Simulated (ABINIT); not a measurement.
# CaF2 (Fluorite): G0W0 in ABINIT against the screening cutoff in the self-energy, part 2 of 2

Wanted: the cheapest screening cutoff in the self-energy that holds the gap of CaF2 (Fluorite).

ABINIT 10.8.3; LDA and many-body steps on it, plane waves. Known limits of the many-body steps: not at the basis limit; coarse k mesh.

So far. Step 2 (Screening, 4×4×4 mesh, 78 bands, screening to 176.9 eV): Local fields lower ε∞ by 8 %. On a Γ-centred mesh this coarse the value itself is usually too large, while a short band sum pulls it down. Step 5 (2.3 Ha): The gap on the mesh goes from 6.95 eV to 10.94 eV, a correction of +3.99 eV.

## 6. 3.2 Ha

Level of this step: G0W0 on LDA, plane waves, norm-conserving pseudopotentials (ABINIT).

The input, run.abi:

```
acell 3*1.0 Angstrom
rprim 
  0.000000000000 2.731000000000 2.731000000000
  2.731000000000 0.000000000000 2.731000000000
  2.731000000000 2.731000000000 -0.000000000000
ntypat 2
znucl 20 9
natom 3
typat 1 2 2
xred 
  0.000000000000 0.000000000000 0.000000000000
  0.250000000000 0.250000000000 0.250000000000
  0.750000000000 0.750000000000 0.750000000000
pp_dirpath "pseudos"
pseudos "Ca.upf, F.upf"
ecut 36
ngkpt 4 4 4
nshiftk 1
shiftk 0 0 0
kptopt 1
chksymbreak 0
istwfk *1
occopt 1
irdwfk 1
optdriver 4
nband 78
gwcalctyp 0
ecutsigx 36
symsigma 1
nkptgw 2
kptgw 
  0.5000000000 0.5000000000 0.0000000000
  0.0000000000 0.0000000000 0.0000000000
bdgw 
  10 14
  10 15
ecuteps 3.2
irdscr 1
ppmodel 1
indata_prefix "in"
outdata_prefix "out"
tmpdata_prefix "tmp"
```

The run is started by

```bash
OMP_NUM_THREADS=1 mpirun -n 4 abinit run.abi > log
```

What it wrote:

```text
.Version 10.8.3 of ABINIT. v10.8.2 released Aug 2026.

 Symmetries : space group Fm -3 m (#225); Bravais cF (face-center cubic)
[... echo of the input left out ...]
== DATASET  1 ==================================================================
-   mpi_nproc: 4, omp_nthreads: 1 (-1 if OMP is not activated)

--- !DatasetInfo
iteration_state: {dtset: 1, }
dimensions: {natom: 3, nkpt: 8, mband: 78, nsppol: 1, nspinor: 1, nspden: 1, mpw: 2874, }
cutoff_energies: {ecut:  36.0, pawecutdg:  -1.0, }
[...]
Band     E0 <VxcDFT>   SigX SigC(E0)      Z dSigC/dE  Sig(E)    E-E0       E
[...]
14   9.815 -14.791  -7.132  -3.816   0.877  -0.141 -11.422   3.369  13.184
       15   9.815 -14.791  -7.132  -3.816   0.877  -0.141 -11.422   3.369  13.184

== END DATASET(S) ==============================================================
================================================================================

 -outvars: echo values of variables after computation  --------
           etotal      0.0000000000E+00
            nband          78
             nkpt           8
          spgroup         225
 [... the other variables as echoed above ...]

 Calculation completed.
```

Elapsed: 3.5 s, on 4 MPI ranks of Arm Neoverse V1, shared host; peak memory 0.56 GiB; 14 s of CPU time.

Numbers from this step:

```yaml
g0w0_gap_on_the_points_computed: 10.89 eV
starting_gap_on_the_mesh: 6.948 eV
k_of_the_valence_top: 0.5, 0.5, 0
k_of_the_conduction_bottom: 0, 0, 0
least_direct_g0w0_gap_on_the_computed_points: 11.18 eV
```

Against the run before, the gap moves by −0.047 eV.

## 7. 4.9 Ha

run.abi, as its differences from that of step 6:

```diff
@@ -36,3 +36,3 @@
   10 15
-ecuteps 3.2
+ecuteps 4.9
 irdscr 1
```

What it wrote:

```text
.Version 10.8.3 of ABINIT. v10.8.2 released Aug 2026.

 Symmetries : space group Fm -3 m (#225); Bravais cF (face-center cubic)
[... echo of the input left out ...]
== DATASET  1 ==================================================================
-   mpi_nproc: 4, omp_nthreads: 1 (-1 if OMP is not activated)

--- !DatasetInfo
iteration_state: {dtset: 1, }
dimensions: {natom: 3, nkpt: 8, mband: 78, nsppol: 1, nspinor: 1, nspden: 1, mpw: 2874, }
cutoff_energies: {ecut:  36.0, pawecutdg:  -1.0, }
[...]
Band     E0 <VxcDFT>   SigX SigC(E0)      Z dSigC/dE  Sig(E)    E-E0       E
[...]
14   9.815 -14.791  -7.132  -3.734   0.874  -0.144 -11.359   3.432  13.247
       15   9.815 -14.791  -7.132  -3.734   0.874  -0.144 -11.359   3.432  13.247

== END DATASET(S) ==============================================================
================================================================================

 -outvars: echo values of variables after computation  --------
           etotal      0.0000000000E+00
            nband          78
             nkpt           8
          spgroup         225
 [... the other variables as echoed above ...]

 Calculation completed.
```

Wall time 5.2 s (4 MPI ranks); peak memory 0.58 GiB; 21 s of CPU time.

This step gave:

- G0W0 gap on the points computed: 10.63 eV
- starting gap on the mesh: 6.948 eV
- k of the valence top: 0.5, 0.5, 0
- k of the conduction bottom: 0, 0, 0
- least direct G0W0 gap on the computed points: 10.94 eV

Against the run before, the gap moves by −0.262 eV.

## 8. 6.5 Ha

run.abi, as its differences from that of step 7:

```diff
@@ -36,3 +36,3 @@
   10 15
-ecuteps 4.9
+ecuteps 6.5
 irdscr 1
```

What it wrote:

```text
.Version 10.8.3 of ABINIT. v10.8.2 released Aug 2026.

 Symmetries : space group Fm -3 m (#225); Bravais cF (face-center cubic)
[... echo of the input left out ...]
== DATASET  1 ==================================================================
-   mpi_nproc: 4, omp_nthreads: 1 (-1 if OMP is not activated)

--- !DatasetInfo
iteration_state: {dtset: 1, }
dimensions: {natom: 3, nkpt: 8, mband: 78, nsppol: 1, nspinor: 1, nspden: 1, mpw: 2874, }
cutoff_energies: {ecut:  36.0, pawecutdg:  -1.0, }
[...]
Band     E0 <VxcDFT>   SigX SigC(E0)      Z dSigC/dE  Sig(E)    E-E0       E
[...]
14   9.815 -14.791  -7.132  -3.724   0.873  -0.145 -11.356   3.436  13.250
       15   9.815 -14.791  -7.132  -3.724   0.873  -0.145 -11.356   3.436  13.250

== END DATASET(S) ==============================================================
================================================================================

 -outvars: echo values of variables after computation  --------
           etotal      0.0000000000E+00
            nband          78
             nkpt           8
          spgroup         225
 [... the other variables as echoed above ...]

 Calculation completed.
```

Run time: 8.6 s. Hardware: 4 MPI ranks; peak memory 0.65 GiB.

Numbers from this step:

```yaml
g0w0_gap_on_the_points_computed: 10.57 eV
starting_gap_on_the_mesh: 6.948 eV
k_of_the_valence_top: 0.5, 0.5, 0
k_of_the_conduction_bottom: 0, 0, 0
least_direct_g0w0_gap_on_the_computed_points: 10.88 eV
```

Against the run before, the gap moves by −0.058 eV.

## 9. The runs together

Times are wall times on 4 MPI ranks of Arm Neoverse V1, shared host, good to a factor of about two. A run's time includes the screening step that it read.

```tsv
run	mesh	bands	screening cutoff (eV)	DFT gap (eV)	gap on the mesh (eV)	direct (eV)	ε∞ used	time
0.7 Ha	4×4×4	78	19	6.948	12.851	13.074	2.24	23 s
1.3 Ha	4×4×4	78	35.4	6.948	12.110	12.370	2.24	23 s
2.3 Ha	4×4×4	78	62.6	6.948	10.936	11.221	2.24	23 s
3.2 Ha	4×4×4	78	87.1	6.948	10.889	11.180	2.24	23 s
4.9 Ha	4×4×4	78	133.3	6.948	10.627	10.936	2.24	25 s
6.5 Ha	4×4×4	78	176.9	6.948	10.569	10.877	2.24	29 s
```

## 10. Outcome

| Quantity | Value |
| --- | --- |
| 0.7 Ha | 12.851 eV |
| 1.3 Ha | 12.110 eV |
| 2.3 Ha | 10.936 eV |
| 3.2 Ha | 10.889 eV |
| 4.9 Ha | 10.627 eV |
| 6.5 Ha | 10.569 eV |
| known limits | not at the basis limit; coarse k mesh |

The setting moved: screening cutoff in the self-energy. From 0.7 Ha to 6.5 Ha the gap moves by −2.28 eV. The last step still moves it by −0.058 eV. Bands and screening cutoff are coupled, so a series along one setting does not show full convergence. Bands and cutoff are finite, so the gap is not at the basis limit. The miss can reach some tenths of an eV and take either sign; the mesh is an error of its own. In the G0W0 runs levels were corrected at 2 k points alone, so a gap called «on the mesh» is the least over those, and an edge elsewhere would be missed. The 4×4×4 mesh is coarse for this cell, which bears on the long-range parts of exchange and screening.

[Paths, hosts, dates, memory and timing lines, banners, echoed tables and standing remarks are left out of the program output.]

[Logs are printed without paths, hosts, clocks, repeated set-up lines and the standing remarks that a program may print on its own settings, such as how far it seeks lower states.]

[Runs of the session that timed out or met a known fault of the program may be left out.]

[Hosts, paths, dates, database ids (printed as entryN), source tags and the programs' standing remarks are cut or masked in the printed files.]

[G0W0 gaps are taken among the corrected bands and points alone; a level outside them can change the order at an edge.]

[Where the unnamed code stands beside ABINIT at settings called matched, ABINIT's density can come from a denser mesh and the files from another edition; pairs whose starting gaps differed by over 0.03 eV were left out, so agreement reads better than it is.]
